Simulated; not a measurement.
# A frame of liquid Si0.8Ge0.2 from 2700 K, run at 600 K (132 atoms) in motion

How do the atoms of a frame of liquid Si0.8Ge0.2 from 2700 K, run at 600 K (132 atoms) move, and what local order do they keep?

Method: Kohn-Sham DFT, r2SCAN, PAW (set soft_2), plane waves.

Most raw output is cut from this account.

## 1. Starting point

The cell holds 132 atoms: 106 Si and 26 Ge. Its edges and angles: a = 13.982 Å, b = 13.982 Å, c = 13.982 Å, α = 90.0°, β = 90.0°, γ = 90.0°. 132 atoms (106 Si, 26 Ge) placed at random at 2.96 g/cm³, melted at 3500 K for 10 ps at fixed volume with the Tersoff potential (Tersoff, Phys. Rev. B 39, 5566 (1989)). Snapshot at the end of a hold of 5 ps at 2700 K and fixed volume.

What the set-up can't give: The starting topology of bonds comes from the classical model. The cell was made at 2700 K but the dynamics is set to 600 K: the trajectory isn't one at 2700 K. The Brillouin zone is sampled at Γ only, in a cell whose shortest periodic width is 14 Å.

## 2. Single point at the start

The forces at the start show how far the geometry lies from a minimum of this functional.

Input file input.yaml:

```yaml
crystal:
  lattice:
    - [13.9815, 0.0, 0.0]
    - [0.0, 13.9815, 0.0]
    - [0.0, 0.0, 13.9815]
  atoms:
    - { symbol: Si, position: [0.1867, 0.8985, 0.38019] }
    - { symbol: Si, position: [0.11515, 0.64406, 0.48512] }
    - { symbol: Si, position: [0.16986, 0.79267, 0.58303] }
    - { symbol: Si, position: [0.20549, 0.51542, 0.20547] }
    - { symbol: Si, position: [0.77558, 0.74978, 0.47606] }
    - { symbol: Si, position: [0.37728, 0.77872, 0.0108] }
    - { symbol: Si, position: [0.99331, 0.46936, 0.8854] }
    - { symbol: Si, position: [0.33224, 0.85647, 0.762] }
    - { symbol: Si, position: [0.2874, 0.70836, 0.85079] }
    - { symbol: Si, position: [0.93993, 0.38359, 0.4892] }
    - { symbol: Si, position: [0.28808, 0.99654, 0.25835] }
    - { symbol: Si, position: [0.0002, 0.6431, 0.95419] }
    - { symbol: Si, position: [0.51501, 0.99486, 0.62888] }
    - { symbol: Si, position: [0.23726, 0.56977, 0.37636] }
    - { symbol: Si, position: [0.42344, 0.47786, 0.99705] }
    - { symbol: Si, position: [0.25275, 0.73668, 0.31918] }
    - { symbol: Si, position: [0.96034, 0.64045, 0.40937] }
    - { symbol: Si, position: [0.79934, 0.12052, 0.43775] }
    - { symbol: Si, position: [0.35231, 0.21636, 0.73982] }
    - { symbol: Si, position: [0.51955, 0.93595, 0.90892] }
    - { symbol: Si, position: [0.29176, 0.33242, 0.26049] }
    - { symbol: Si, position: [0.63324, 0.77894, 0.91815] }
    - { symbol: Si, position: [0.04651, 0.18034, 0.65624] }
    - { symbol: Si, position: [0.99491, 0.23754, 0.45128] }
    - { symbol: Si, position: [0.00283, 0.87841, 0.34099] }
    - { symbol: Si, position: [0.02449, 0.74424, 0.63537] }
    - { symbol: Si, position: [0.3654, 0.0509, 0.67646] }
    - { symbol: Si, position: [0.12114, 0.15666, 0.94691] }
    - { symbol: Si, position: [0.6106, 0.06868, 0.92659] }
    - { symbol: Si, position: [0.04743, 0.57784, 0.16728] }
    - { symbol: Si, position: [0.92083, 0.71011, 0.10574] }
    - { symbol: Si, position: [0.77597, 0.33896, 0.56328] }
    [... 94 atom lines left out ...]
    - { symbol: Ge, position: [0.16801, 0.70493, 0.93984] }
    - { symbol: Ge, position: [0.44127, 0.72035, 0.50755] }
    - { symbol: Ge, position: [0.15418, 0.21164, 0.11867] }
    - { symbol: Ge, position: [0.0151, 0.90512, 0.72354] }
    - { symbol: Ge, position: [0.12086, 0.88496, 0.96266] }
    - { symbol: Ge, position: [0.84531, 0.92744, 0.23454] }
kpoints:
  mp_grid: { grid: [1, 1, 1] }
hamiltonian:
  xc: r2scan
scf:
  occupations: { method: fermi_dirac, width: 0.025 }
output:
  forces: true
```

Run with:

```console
dft run input.yaml --threads 8 --pin off --max-ram 15872MiB --backend cpu --events-out ev --progress --plain --runs-dir out
```

Elapsed: 57 s, on 8 threads of Arm Neoverse V2, shared host; peak memory 8.1 GiB; 7.4 min of CPU time.

The run gave:

```
free energy            : -179522.8352 eV
free energy per atom   : -1360.0215 eV/atom
SCF cycles             : 12
r.m.s. force component : 1.205 eV/Å
longest force          : 7.498 eV/Å
Fermi energy           : 6.799 eV
```

The r.m.s. force component of 1.2 eV/Å sets the starting point.

Neighbours are counted within 2.93 Å (Si-Si), 3.08 Å (Si-Ge), 2.68 Å (Ge-Ge).

Length of the force by element and coordination:

| element | coordination | atoms | mean length of the force (eV/Å) | spread | least | most |
| --- | --- | --- | --- | --- | --- | --- |
| Ge | all | 26 | 1.30 | 0.961 | 0.410 | 5.29 |
| Ge | 3 | 4 | 1.25 | 0.568 | 0.744 | 2.19 |
| Ge | 4 | 11 | 1.54 | 1.31 | 0.599 | 5.29 |
| Ge | 5 | 7 | 1.10 | 0.595 | 0.410 | 2.40 |
| Ge | 6 | 3 | 1.07 | 0.273 | 0.752 | 1.42 |
| Ge | 7 | 1 | 0.919 | 0 | 0.919 | 0.919 |
| Si | all | 106 | 1.75 | 1.31 | 0.170 | 7.50 |
| Si | 3 | 6 | 2.41 | 1.54 | 0.825 | 5.37 |
| Si | 4 | 54 | 2.02 | 1.48 | 0.170 | 7.50 |
| Si | 5 | 32 | 1.38 | 0.92 | 0.294 | 3.69 |
| Si | 6 | 12 | 1.43 | 0.738 | 0.409 | 3.44 |
| Si | 7 | 2 | 0.218 | 0.0337 | 0.184 | 0.251 |

## 3. Dynamics started at 600 K

Without a thermostat the total energy must stay constant, which tests forces and time step. The time step is 2.0 fs.

input.yaml, as its differences from that of step 2:

```diff
@@ -15 +15,8 @@
   forces: true
+md:
+  timestep: 2.0
+  n_steps: 70
+  ensemble: nve
+  temperature: 600
+  initial_velocities: maxwell_boltzmann
+  seed: 8016
```

The job ended after 40 min (8 threads; peak memory 8.6 GiB).

The program notes that it switched symmetry off.

Rows from the run:

| time (fs) | T (K) | potential (meV/atom) | conserved (meV/atom) |
| --- | --- | --- | --- |
| 0.0 | 600 | 0.0 | 0.00 |
| 10.0 | 896 | -38.3 | -0.33 |
| 18.0 | 1093 | -63.5 | -0.30 |
| 28.0 | 1140 | -69.5 | -0.28 |
| 38.0 | 1052 | -58.2 | -0.21 |
| 46.0 | 1020 | -54.1 | -0.19 |
| 56.0 | 1094 | -63.7 | -0.23 |
| 66.0 | 1167 | -73.0 | -0.29 |
| 74.0 | 1138 | -69.2 | -0.22 |
| 84.0 | 1161 | -72.2 | -0.18 |
| 94.0 | 1336 | -94.7 | -0.31 |
| 102.0 | 1371 | -99.2 | -0.33 |
| 112.0 | 1260 | -84.8 | -0.19 |
| 122.0 | 1266 | -85.6 | -0.26 |
| 130.0 | 1290 | -88.8 | -0.25 |
| 140.0 | 1317 | -92.3 | -0.26 |

Mean square displacement from the first frame to the last: Si 0.57 Å², Ge 0.32 Å².

Mean square displacement against time lag:

| time lag (fs) | Ge (Å²) | Si (Å²) |
| --- | --- | --- |
| 2.0 | 1.5e-4 | 4.1e-4 |
| 4.0 | 5.8e-4 | 0.00165 |
| 6.0 | 0.00130 | 0.00372 |
| 10.0 | 0.00360 | 0.0102 |
| 16.0 | 0.00907 | 0.0255 |
| 18.0 | 0.0114 | 0.0319 |
| 20.0 | 0.0140 | 0.0388 |
| 24.0 | 0.0198 | 0.0542 |
| 26.0 | 0.0231 | 0.0624 |
| 30.0 | 0.0301 | 0.0799 |
| 32.0 | 0.0339 | 0.0890 |
| 38.0 | 0.0462 | 0.117 |
| 40.0 | 0.0505 | 0.126 |
| 44.0 | 0.0595 | 0.145 |
| 46.0 | 0.0641 | 0.155 |
| 50.0 | 0.0735 | 0.173 |
| 52.0 | 0.0784 | 0.182 |
| 54.0 | 0.0832 | 0.191 |
| 60.0 | 0.0980 | 0.218 |
| 64.0 | 0.108 | 0.235 |
| 66.0 | 0.113 | 0.244 |
| 70.0 | 0.123 | 0.261 |

Over the second half of 140 fs the temperature averages 1261 K, rising from about 1146 to 1295 K (means over the first and last quarter of that half). The conserved energy stays within 0.35 meV/atom, peak to peak. From first frame to last Si has the largest mean square displacement, 0.57 Å² at the end; the farthest move is 1.42 Å. The mean temperature of 1261 K lies well off the 600 K of the input: without a thermostat, the energy that the start releases heats the cell. The count of bonds goes from 297 in the first frame to 283 in the last, by one set of cutoffs: 48 pairs passed out of them and 34 came within. The run spans 0.14 ps, too short for its means to be equilibrium values.

## 4. Structure statistics late in the run

The g(r) is a mean over the second half; what follows it is taken at the last frame.

Bonds before and after, by the cutoffs listed below:

| pair | bonds before | bonds after | mean before (Å) | mean after (Å) | spread before (Å) | spread after (Å) |
| --- | --- | --- | --- | --- | --- | --- |
| Si-Si | 189 | 190 | 2.495 | 2.479 | 0.184 | 0.184 |
| Si-Ge | 98 | 85 | 2.580 | 2.536 | 0.171 | 0.178 |
| Ge-Ge | 10 | 8 | 2.594 | 2.501 | 0.116 | 0.136 |

Density 2.96 g/cm³, 20.71 Å³ an atom.

Mean of 13 frames. Pair distribution functions g(r), in bins of 0.1 Å:

| r (Å) | total | Si-Si | Si-Ge | Ge-Ge |
| --- | --- | --- | --- | --- |
| 1.95 | 0.00 | 0.00 | 0.00 | 0.00 |
| 2.05 | 0.02 | 0.03 | 0.00 | 0.00 |
| 2.15 | 0.42 | 0.57 | 0.12 | 0.42 |
| 2.25 | 1.38 | 1.78 | 0.74 | 0.10 |
| 2.35 | 2.82 | 3.30 | 2.16 | 0.27 |
| 2.45 | 2.41 | 2.73 | 1.94 | 0.97 |
| 2.55 | 1.93 | 1.78 | 2.01 | 3.82 |
| 2.65 | 1.09 | 0.86 | 1.53 | 1.20 |
| 2.75 | 0.66 | 0.52 | 0.95 | 0.66 |
| 2.85 | 0.51 | 0.42 | 0.61 | 1.21 |
| 2.95 | 0.52 | 0.36 | 0.62 | 2.17 |
| 3.05 | 0.50 | 0.42 | 0.60 | 0.85 |
| 3.15 | 0.62 | 0.65 | 0.59 | 0.30 |
| 3.25 | 0.59 | 0.62 | 0.61 | 0.05 |
| 3.35 | 0.84 | 0.72 | 1.09 | 0.79 |
| 3.45 | 0.98 | 0.94 | 1.06 | 0.88 |
| 3.55 | 1.23 | 1.28 | 1.09 | 1.37 |
| 3.65 | 1.20 | 1.30 | 0.93 | 1.60 |
| 3.75 | 1.29 | 1.30 | 1.26 | 1.41 |
| 3.85 | 1.35 | 1.38 | 1.28 | 1.40 |
| 3.95 | 1.34 | 1.45 | 1.15 | 1.01 |
| 4.05 | 1.40 | 1.46 | 1.31 | 1.12 |
| 4.15 | 1.24 | 1.29 | 1.18 | 0.83 |
| 4.25 | 1.14 | 1.16 | 1.14 | 0.88 |
| 4.35 | 1.00 | 0.98 | 1.04 | 1.03 |
| 4.45 | 0.97 | 0.95 | 1.09 | 0.30 |
| 4.55 | 0.91 | 0.88 | 0.99 | 0.79 |
| 4.65 | 0.87 | 0.76 | 1.06 | 1.14 |
| 4.75 | 0.91 | 0.84 | 1.04 | 1.01 |
| 4.85 | 0.88 | 0.81 | 1.05 | 0.57 |
| 4.95 | 0.88 | 0.80 | 1.10 | 0.32 |
| 5.05 | 0.84 | 0.80 | 0.95 | 0.58 |
| 5.15 | 0.84 | 0.75 | 1.00 | 1.10 |
| 5.25 | 0.84 | 0.79 | 0.92 | 0.99 |
| 5.35 | 0.93 | 0.94 | 0.93 | 0.69 |
| 5.45 | 1.02 | 1.04 | 0.93 | 1.41 |
| 5.55 | 0.93 | 0.93 | 0.96 | 0.79 |
| 5.65 | 1.08 | 1.14 | 0.99 | 0.73 |
| 5.75 | 1.09 | 1.14 | 1.04 | 0.64 |
| 5.85 | 1.08 | 1.19 | 0.86 | 1.09 |
| 5.95 | 1.12 | 1.14 | 1.07 | 1.16 |
| 6.05 | 1.16 | 1.17 | 1.15 | 1.01 |
| 6.15 | 1.03 | 1.04 | 0.97 | 1.39 |
| 6.25 | 0.90 | 0.89 | 0.90 | 1.18 |

Bonds by pair of elements; cutoffs follow the first minimum of g(r), held within bounds set by covalent radii, and pairs that aren't listed don't count as bonded:

| pair A-B | cutoff (Å) | bonds | mean length (Å) | spread (Å) | shortest (Å) | B about A | A about B |
| --- | --- | --- | --- | --- | --- | --- | --- |
| Si-Si | 2.93 | 190 | 2.48 | 0.184 | 2.14 | 3.58 | 3.58 |
| Si-Ge | 2.98 | 85 | 2.54 | 0.178 | 2.19 | 0.802 | 3.27 |
| Ge-Ge | 2.77 | 8 | 2.50 | 0.136 | 2.19 | 0.615 | 0.615 |

How many atoms have how many bonded neighbours:

| element | mean | 2 | 3 | 4 | 5 | 6 | 7 |
| --- | --- | --- | --- | --- | --- | --- | --- |
| Ge | 3.88 | 1 | 5 | 17 | 2 | 1 | 0 |
| Si | 4.39 | 0 | 8 | 56 | 36 | 5 | 1 |

Bond angles, per cent of each kind in bins of 5°:

| angle (°) | Si-Si-Si | Ge-Si-Si | Si-Ge-Si | Ge-Ge-Si | Ge-Si-Ge |
| --- | --- | --- | --- | --- | --- |
| 45–50 | 0.4 | 0.4 | 0.9 | 0.0 | 0.0 |
| 50–55 | 2.6 | 0.4 | 1.8 | 2.7 | 3.3 |
| 55–60 | 1.5 | 1.7 | 0.9 | 0.0 | 0.0 |
| 60–65 | 1.3 | 0.4 | 1.8 | 0.0 | 0.0 |
| 65–70 | 2.2 | 1.7 | 1.8 | 0.0 | 6.7 |
| 70–75 | 4.4 | 1.2 | 2.7 | 5.4 | 3.3 |
| 75–80 | 4.0 | 3.3 | 6.2 | 0.0 | 3.3 |
| 80–85 | 4.0 | 5.8 | 1.8 | 0.0 | 3.3 |
| 85–90 | 6.5 | 8.2 | 5.4 | 10.8 | 16.7 |
| 90–95 | 7.7 | 8.6 | 6.2 | 5.4 | 3.3 |
| 95–100 | 7.9 | 6.6 | 8.0 | 8.1 | 13.3 |
| 100–105 | 9.8 | 9.0 | 8.0 | 13.5 | 3.3 |
| 105–110 | 9.2 | 10.7 | 10.7 | 2.7 | 16.7 |
| 110–115 | 7.9 | 7.0 | 8.9 | 13.5 | 6.7 |
| 115–120 | 7.0 | 6.6 | 9.8 | 5.4 | 3.3 |
| 120–125 | 4.8 | 5.8 | 8.0 | 10.8 | 6.7 |
| 125–130 | 4.0 | 4.5 | 5.4 | 2.7 | 0.0 |
| 130–135 | 2.8 | 4.9 | 0.9 | 10.8 | 0.0 |
| 135–140 | 2.8 | 2.1 | 0.9 | 2.7 | 0.0 |
| 140–145 | 1.8 | 2.9 | 3.6 | 0.0 | 3.3 |
| 145–150 | 2.2 | 1.7 | 2.7 | 0.0 | 3.3 |
| 150–155 | 1.5 | 0.8 | 0.0 | 2.7 | 0.0 |
| 155–160 | 1.7 | 1.7 | 1.8 | 0.0 | 0.0 |
| 160–165 | 0.9 | 0.8 | 0.0 | 2.7 | 0.0 |
| 165–170 | 0.6 | 2.1 | 0.0 | 0.0 | 3.3 |
| 170–175 | 0.0 | 1.2 | 0.9 | 0.0 | 0.0 |
| 175–180 | 0.6 | 0.0 | 0.9 | 0.0 | 0.0 |

Bond angles (no mean is given where the spread exceeds 20°):

| angle | count | mean (°) | spread (°) |
| --- | --- | --- | --- |
| Si-Si-Si | 543 | - | - |
| Ge-Si-Si | 243 | - | - |
| Si-Ge-Si | 112 | - | - |
| Ge-Ge-Si | 37 | - | - |
| Ge-Si-Ge | 30 | - | - |

Bond length by coordination (bonds to H left out):

| element | coordination | atoms | mean bond length (Å) |
| --- | --- | --- | --- |
| Ge | 2 | 1 | 2.62 |
| Ge | 3 | 5 | 2.51 |
| Ge | 4 | 17 | 2.52 |
| Ge | 5 | 2 | 2.57 |
| Ge | 6 | 1 | 2.58 |
| Si | 3 | 8 | 2.43 |
| Si | 4 | 56 | 2.44 |
| Si | 5 | 36 | 2.53 |
| Si | 6 | 5 | 2.63 |
| Si | 7 | 1 | 2.62 |

By these cutoffs 65 % of Ge atoms have 4 and 53 % of Si atoms have 4 bonded neighbours.

(Part 1 of 2 ends here.)

[Logs are printed without paths, hosts, clocks, repeated set-up lines and the standing remarks that a program may print on its own settings, such as how far it seeks lower states.]

[Hosts, paths, dates, database ids (printed as entryN), source tags and the programs' standing remarks are cut or masked in the printed files.]
